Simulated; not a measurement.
# The vacancy V_O (site 2) in Li3VO4 (Pmn2_1) at charge +1, part 2 of 2

One charge state (+1) of a vacancy in Li3VO4 (Pmn2_1), run in a cell of 64 host atoms with 1 O taken out.

Plane-wave PAW DFT, LDA; relaxation and single points of a defect supercell at fixed charge in a uniform background.

So far: Starting point; Relaxing the atoms, LDA.

### Step 3. Levels and charges at this geometry

Level of this step: plane-wave PAW DFT, LDA; single point of a charged defect supercell on the structure relaxed with LDA.

This run also reports how far each state near the gap is spread, and the spin density at the nuclei.

qp1_M1.point/input.yaml

```yaml
crystal:
  checkpoint: "../qp1_M1.relax_smeared.run"
  host: checkpoint
total_charge: 1
basis:
  ecutwfc: 700
  xc_grid: 2
hamiltonian:
  xc: lda
kpoints:
  mp_grid: { grid: [1, 1, 1] }
magnetization:
  spin_polarized: true
  initial_magnetization: 1
  spin_locking: { lock_magnetization: hard }
scf:
  occupations: { method: fermi_dirac, width: 0.01 }
  max_iter: 100
output:
  forces: true
  eigenvalues: true
  charged_corrections:
    epsilon: [3.25, 3.13, 3.33]
    static_epsilon: [6.65, 6.29, 7.7]
    defect_position: [0.372657, 0.555013, 0.317644]
  eigenstates: { localisation: true }
  populations: true
  efg: {}
  band_densities: [{ bands: [v1, v1] }, { bands: [c1, c1] }]
  write_density: true
  write_potential: true
  volumetric_format: npy
checkpoint:
  write: "../qp1_M1.point.run"
  compress: false
  write_wavefunctions: false
  write_every: 100000
```

The run is started by

```bash
$ dft run input.yaml --threads 4 --pin off --max-ram 7536MiB --backend cpu --events-out ev --progress --plain --runs-dir out
```

Numbers of over 12 decimals in the logs are rounded to 6 here.

The program printed:

```text
[...]
crystal.checkpoint: the structure is that of <dir>, a `relax` run, at its step 7: its result, under lda at a charge of 1 e; 63 atoms read, 1 with a starting moment; this run starts in the magnetic order that was found there; [...]
[...]
Crystal: 63 atoms, lattice volume = 635.003 Å³
Basis set: ecut = 700 eV, 26733 PW (Γ), exchange–correlation on 180×180×180 points (8 copies of the dense FFT grid, shifted against one another)
Bands: 244, of which v1, the nominal top of the filled ones, is band 181 counted from 1 (180 counted from 0)
Symmetry: 1 space group operations
[...]
k-points: 1
[...]
Starting moments: Σ|m| = 1 μB on 1 of 63 sites
[...]
SCF iter   1: F=—  HF=-45025.991022 eV  |F-HF|=—  |Δ(HF+E_count)|=         —  Δρ=4.82e-2 (↑4.82e-2 ↓4.74e-2)  dr2=7.54e1  dr2_m=1.68e-1  M=1.000 μB ∫|m|=1.095 μB  β_m=0.30  ethr=3.10e-3  ⟨swp⟩=5.0  Hψ=1604  notcnv=0  defer=34
[...]
SCF iter  17: F=-45013.950180 eV  HF=-45013.950180 eV  |F-HF|=6.21e-8  |Δ(HF+E_count)|=   5.36e-9  Δρ=1.83e-6 (↑1.83e-6 ↓1.62e-6)  dr2=8.81e-8  dr2_m=4.79e-10  M=1.000 μB ∫|m|=1.176 μB  ethr=2.77e-11  ⟨swp⟩=13.0  Hψ=3141  notcnv=0
SCF 1 converged in 17 iterations: F = -45013.950180 eV  dr2 = 8.81e-8
[...]
SCF converged after 17 iterations
[...]
Magnetization: 1.0000 μB (181.0000 up, 180.0000 down)
Absolute magnetization: 1.1775 μB (∫|ρ↑−ρ↓|, with the PAW one-centre terms)
[...]
Per-site moments (μB) at R_I (Å): [(5.0306191665314346e-5, 0.785082), (-7.935690614513629e-5, 0.784292), (-9.418372628268665e-5, 0.784703), [... 60 left out ...]
Free energy (F): -45013.950180 eV
[...]
Internal energy: -45013.950180 eV  (E = F + TS)
E sigma→0 (E₀):  -45013.950180 eV
Fermi energy:    5.635560 (↑ 5.881480, ↓ 4.650858) eV
[...]
--- Forces (eV/Å), atoms counted from 1 ---
  atom   1  Li     0.00038719    -0.00037907     0.00041765
  atom   2  Li    -0.00003184     0.00097746     0.00078103
  [... 2 atoms left out ...]
  atom   5  Li     0.00044034    -0.00085290    -0.00021650
  [... 4 atoms left out ...]
  atom  10  Li    -0.00017747    -0.00053167    -0.00064716
  [... 6 atoms left out ...]
  atom  17  Li    -0.00006950    -0.00017886     0.00517998
  [... 2 atoms left out ...]
  atom  20  Li     0.00003722     0.00281741     0.00142260
  [... 9 atoms left out ...]
  atom  30  V     -0.00059050     0.00189535    -0.00361275
  [... 6 atoms left out ...]
  atom  37  O     -0.00097923    -0.00018467     0.00025963
  [... 7 atoms left out ...]
  atom  45  O     -0.00025531    -0.00179775     0.00134021
  [... 4 atoms left out ...]
  atom  50  O      0.00050819    -0.00196813     0.00151277
  [... 10 atoms left out ...]
  atom  61  O      0.00006868    -0.00115611    -0.00263328
  atom  62  O      0.00000949     0.00172938     0.00488611
  [... 1 atom left out ...]
  max |Σ_I F_I| component: 1.79e-5 eV/Å
--- PAW observables at the nuclei: V_zz in 10²¹ V/m², potentials from the cell's mean, atoms counted from 1 ---
  [... 8 lines on atoms farther from the defect left out ...]
  atom   5  Li V_zz =    +0.365626   η = 0.1690   by run symmetry: allowed
            electrostatic potential = -167.138064 V   contact ρ = 91.518534 e/Å³   contact ρ_s (e/Å³): all electrons +0.008106, valence +0.007865
  [... 8 lines on atoms farther from the defect left out ...]
  atom  10  Li V_zz =    +0.365502   η = 0.1694   by run symmetry: allowed
[...]
atom  17  Li V_zz =    -0.101844   η = 0.7687   by run symmetry: allowed
[...]
atom  20  Li V_zz =    +0.273769   η = 0.6079   by run symmetry: allowed
[...]
atom  30  V  V_zz =   +12.439703   η = 0.1942   by run symmetry: allowed
[...]
atom  37  O  V_zz =    +1.451835   η = 0.4219   by run symmetry: allowed
[...]
atom  45  O  V_zz =    +3.773431   η = 0.3452   by run symmetry: allowed
[...]
atom  50  O  V_zz =    +3.773625   η = 0.3450   by run symmetry: allowed
[...]
atom  61  O  V_zz =    +1.895703   η = 0.5591   by run symmetry: allowed
[...]
atom  62  O  V_zz =    +3.959962   η = 0.4820   by run symmetry: allowed
[...]
F Makov-Payne    = n/a  (the rows are of the electrons' constant alone; dft place-levels tells what screens the charge)
[...]
--- Band table (eV) ---
[...]
--- Löwdin populations: 63 sites ---
  site symbol       q [e]    m [muB]
     0     Li      2.2651     0.0002
     1     Li      2.2666     0.0015
  [... 2 atoms left out ...]
     4     Li      2.2556     0.0215
  [... 4 atoms left out ...]
     9     Li      2.2557     0.0216
  [... 6 atoms left out ...]
    16     Li      2.2701     0.0052
  [... 2 atoms left out ...]
    19     Li      2.2538     0.0120
  [... 9 atoms left out ...]
    29      V     11.8603     0.9026
  [... 6 atoms left out ...]
    36      O      6.8141     0.0049
  [... 7 atoms left out ...]
    44      O      6.7517    -0.0160
  [... 4 atoms left out ...]
    49      O      6.7517    -0.0160
  [... 10 atoms left out ...]
    60      O      6.7918     0.0056
    61      O      6.7447    -0.0238
  [... 1 atom left out ...]
  spilling = 0.006377 (of n_electrons = 361.000000)
--- Band densities, each state counted as filled ---
  window                                       electrons  max residual (eV)  cut levels
  bands: [v1, v1]                    1.000000 + 1.000000             1.4e-4           0
  bands: [c1, c1]                    1.000000 + 1.000000             1.6e-4           0
```

Run time: 15 s. Hardware: 4 threads of AMD EPYC 9R45, shared host; peak memory 2.3 GiB.

States next to the filling edge at the first k-point, on the run's own zero (eigenstates.tsv). The participation number counts the atoms that a state is spread over, of 63; bands count from 0.

| spin | band | energy (eV) | occupation | participation | largest share on | share |
| --- | --- | --- | --- | --- | --- | --- |
| down | 174 | 2.999 | 1.00 | 20.4 | O42 | 0.09 |
| down | 175 | 3.032 | 1.00 | 23.6 | O53 | 0.10 |
| down | 176 | 3.035 | 1.00 | 26.9 | O42 | 0.06 |
| down | 177 | 3.105 | 1.00 | 18.9 | O49 | 0.11 |
| down | 178 | 3.134 | 1.00 | 18.6 | O53 | 0.13 |
| down | 179 | 3.143 | 1.00 | 24.1 | O46 | 0.09 |
| down | 180 | 6.155 | 0.00 | 2.3 | V30 | 0.65 |
| down | 181 | 7.032 | 0.00 | 1.9 | V30 | 0.71 |
| down | 182 | 7.080 | 0.00 | 2.1 | V30 | 0.68 |
| down | 183 | 7.310 | 0.00 | 4.6 | V31 | 0.43 |
| down | 184 | 7.312 | 0.00 | 4.6 | V31 | 0.44 |
| up | 175 | 3.031 | 1.00 | 23.7 | O53 | 0.10 |
| up | 176 | 3.031 | 1.00 | 26.6 | O42 | 0.07 |
| up | 177 | 3.103 | 1.00 | 18.8 | O49 | 0.11 |
| up | 178 | 3.132 | 1.00 | 18.5 | O53 | 0.13 |
| up | 179 | 3.142 | 1.00 | 24.1 | O46 | 0.09 |
| up | 180 | 5.116 | 1.00 | 2.1 | V30 | 0.68 |
| up | 181 | 6.647 | 0.00 | 2.0 | V30 | 0.69 |
| up | 182 | 6.701 | 0.00 | 2.0 | V30 | 0.68 |
| up | 183 | 7.304 | 0.00 | 5.7 | V31 | 0.36 |
| up | 184 | 7.309 | 0.00 | 4.6 | V31 | 0.44 |
| up | 185 | 7.350 | 0.00 | 11.3 | V31 | 0.22 |

Under LDA at the zone centre alone, the highest filled state is spin up, spread over 2 of 63 atoms, and the lowest empty one, 1.04 eV above it, is spin down, spread over 2 of 63 atoms.

Valence electrons by atom (Löwdin), nearest atoms first, with the excess over far atoms of the same element, which can also hold differences between inequivalent host sites (the log counts sites from 0):

| atom | distance from the centre (Å) | electrons | excess |
| --- | --- | --- | --- |
| V30 | 1.89 | 11.860 | 0.162 |
| Li5 | 2.22 | 2.256 | -0.009 |
| Li10 | 2.23 | 2.256 | -0.009 |
| Li20 | 2.49 | 2.254 | -0.010 |
| O62 | 2.75 | 6.745 | -0.049 |
| O45 | 2.84 | 6.752 | -0.042 |
| O50 | 2.85 | 6.752 | -0.042 |
| Li17 | 2.99 | 2.270 | 0.006 |

The largest moments in the atoms' spheres: V30 0.43, O62 -0.03, O50 -0.02, O45 -0.02, O61 0.01, O37 0.00 μB.

Contact couplings A = (2/3) μ0 ge μB gN μN ρs / (2S h), for each element's most abundant magnetic isotope:

| atom | isotope | distance from the centre (Å) | contact spin density (e/Å³) | A (MHz) |
| --- | --- | --- | --- | --- |
| V30 | 51V | 1.89 | 6.30 | 1099.6 |
| O61 | 17O | 3.06 | 0.0907 | -8.2 |
| V31 | 51V | 4.58 | 0.0437 | 7.6 |
| O41 | 17O | 3.09 | 0.0395 | -3.5 |
| O33 | 17O | 3.08 | 0.0395 | -3.5 |
| O37 | 17O | 3.08 | 0.0361 | -3.2 |
| O38 | 17O | 3.10 | 0.0361 | -3.2 |
| O55 | 17O | 5.33 | 0.0245 | -2.2 |
| Li10 | 7Li | 2.23 | 0.00813 | 2.1 |
| Li5 | 7Li | 2.22 | 0.00811 | 2.1 |

Spin density in the bc plane at fractional x = 0.373, through the centre, with atoms of Li and O within 0.45 Å of it.

Ten even steps from '_' (-0.01 × 1e-2 e/Å³) to '@' (4.47 × 1e-2 e/Å³), each cell a mean:
```
______________________________________________________
______________________________________________________
______________________________________________________
______________________________________________________
______________________________________________________
______________________________________________________
______________________________________________________
______________________________________________________
______________________________________________________
______________________________________________________
__________________________________________::..________
__________________________________________..__________
______________________________......__________________
__________________________....::::::..________________
________________________....----==--::..______________
______________________....--==**##**==::..____________
______________________..::==**@@@@%%++::..____________
______________________..::==##@@@@##==::______________
______________________..::--++****==::..______________
________________________..::------::__________________
__________________________........____________________
________________..::__________________________________
__________________..__________________________________
______________________________________________________
```
Columns run along b (9.5 Å), rows up along c (9.5 Å). Atoms in or near the plane, at fractional coordinates: Li at (0.13, 0.46), Li at (0.63, 0.95), Li at (0.35, 0.29), Li at (0.88, 0.79), Li at (0.13, 0.04), Li at (0.64, 0.57), Li at (0.38, 0.71), Li at (0.89, 0.21), O at (0.33, 0.09), O at (0.82, 0.58), O at (0.06, 0.82).

Electrostatic potential energy in the bc plane at fractional x = 0.373, through the centre, with atoms of Li and O within 0.45 Å of it. With pseudopotentials it is smooth inside the atoms' cores, unlike the true potential.

Values in eV, 13 rows by 16 columns, each cell a mean:
```
  6  -2   3   9   9   8   8   9   8  -2 -19  -3   8  10   9   9
 -6 -13   6  10  10   9   9   8   8   7   4   8   9   7   7   8
-22 -22   4   9   9   6  -1   3   8  10  10   9   6 -10  -8   4
  5   5   8   9   8  -2 -20  -4   8   9   9   9   6  -5  -1   8
 10   9   9   9   8   5   2   7   8   6   5   8   2  -3   8  10
  9   8   4   6   8   9   9   9   6 -10  -9   5 -21 -22   6   9
  8  -1 -19  -4   8  10  10   9   6  -2   1   8   0   1   8   9
  8   3  -5   4   9   9   9   8   8   7   8   9  10   9   9   8
  8   9   9   9   6   0   5   8   8   8   8   9   9   9   7   7
  8  10   9   8  -4 -15   1   7   8   8   8   9   9   3 -13  -5
  9  10   9   8   5   3   8   9   9   8   9   9   8   2 -12   0
  9   5   5   8 -12 -18   6  10   9   9   9   8   6   8   8   9
  5 -14  -9   6 -14 -13   7   9   9   5  -5   2   8  10  10   9
```
Columns run along b (9.5 Å; values clipped at the 3rd and 97th percentile), rows up along c (9.5 Å). Atoms in or near the plane, at fractional coordinates: Li at (0.13, 0.46), Li at (0.63, 0.95), Li at (0.35, 0.29), Li at (0.88, 0.79), Li at (0.13, 0.04), Li at (0.64, 0.57), Li at (0.38, 0.71), Li at (0.89, 0.21), O at (0.33, 0.09), O at (0.82, 0.58), O at (0.06, 0.82).

Valence density in the bc plane at fractional x = 0.373, through the centre, with atoms of Li and O within 0.45 Å of it. It is the smooth field of the valence electrons, not physical close to the nuclei.

Ten steps, logarithmic in the rise over the least value, from '_' (0.0 e/Å³) to '@' (6.5 e/Å³), each cell a mean:
```
..::====::..::------::::::::::::**@@%%==....__________
::------..............::--====--==**++::....________..
++****++--..______....::==++==--::......::::..____..::
##@@@@##==..________..::====--::..__..::::::::....::==
%%@@@@##==..______....::--::::..____....::::==##++--++
**####++::..____..::**##==....________....::**%%**--==
--==--::..........==%%%%++....__________....--==::..::
............::------++++::........____..::------::....
________..::======::......::::::......::==****++--..__
______....--======::......::::--====::==**%%@@##==::__
______..::::----::..____....::==##**--==##@@@@##==::..
....::++##++::....__________..--++--::--**####++--....
::::==%%@@**....____________________..::--==--::::::::
==----++++::......______________________........::::--
++==::......::::....__________________________..::--==
==--........::::::..__________________________..::--==
::....____..::::++++::________________________..::::--
..________....--####--______________________..==##**::
....________..::====..________________......::**@@%%--
........____..::----::..____________..::------==**==..
::::::......--++****==::..________..::--++++--::......
::::::....::++%%@@%%**--..________..::==++++--::......
..::++**----**%%@@%%++--..________..::------::..____..
..--##%%==::==**##**==::........--****--::....________
```
Columns run along b (9.5 Å), rows up along c (9.5 Å). Atoms in or near the plane, at fractional coordinates: Li at (0.13, 0.46), Li at (0.63, 0.95), Li at (0.35, 0.29), Li at (0.88, 0.79), Li at (0.13, 0.04), Li at (0.64, 0.57), Li at (0.38, 0.71), Li at (0.89, 0.21), O at (0.33, 0.09), O at (0.82, 0.58), O at (0.06, 0.82).

From the caveats of place-levels on the LDA run of this state at the zone centre alone, each cut to its opening words:

- charge +1 (1 μB): its only k-point is the zone centre, where a defect's energies can be off by tenths of an eV or more
- charge +1 (1 μB): the far atoms show a dipole or second moment of the defect's charge, for which the correction takes or leaves out 0.064 eV: further moments aren't read, and [...]
- charge +1 (1 μB): it set out from the moments of a save, which an earlier run chose
- charge +1 (1 μB): flagged: stability check not made

### Step 4. Results

- charge: +1
- total moment: 1.00 μB, locked in the input
- energy gained in the first finished relaxation of this state as set up: 3.98 eV, from the randomly displaced start
- largest displacement from the ideal sites: 0.55 Å
- atoms nearest to the centre: V 1.89, Li 2.22, Li 2.23, Li 2.49, O 2.75, O 2.84, O 2.85 Å
- highest filled state at the first k-point: spin up, spread over 2 of 63 atoms
- lowest empty state at the first k-point: 1.04 eV above it, spin down, spread over 2 of 63 atoms
- largest contact hyperfine coupling: 1100 MHz (51V, V30)

At charge +1 the cell relaxes by 3.98 eV from its start (a figure that depends in part on that start) in its first finished relaxation; after the last one (LDA) atoms stand up to 0.55 Å from the ideal sites; at the first k-point the highest filled state is spread over 2 of 63 atoms and the lowest empty one lies 1.04 eV above it. place-levels (LDA) holds charge +1 at 1 μB. The energy fell by 3.975 eV from the randomly displaced start; against the sites as typed, Li20 ends farthest off, by 0.55 Å, once the mean shift is taken out. Against a neutral run at the same places, place-levels reads the difference in charge as narrow (0.94 Å where it is widest against the cell, wide from 1.24 Å); the carrier so read can be that of either run. What this leaves open: sampling at the zone centre alone can move energies of charged and open-shell states by tenths of an eV or more in cells of this size; LDA makes the gap too small and tends to spread out bound carriers.

[Logs are printed without paths, hosts, clocks, repeated set-up lines and the standing remarks that a program may print on its own settings, such as how far it seeks lower states.]

[Hosts, paths, dates, database ids (printed as entryN), source tags and the programs' standing remarks are cut or masked in the printed files.]

[A defect's name tells the site on which it was built; relaxed atoms can leave that site.]

[For some hosts the program warned that the k-mesh of the response run may be too coarse for force constants and the static dielectric constant; such warnings are not shown here.]
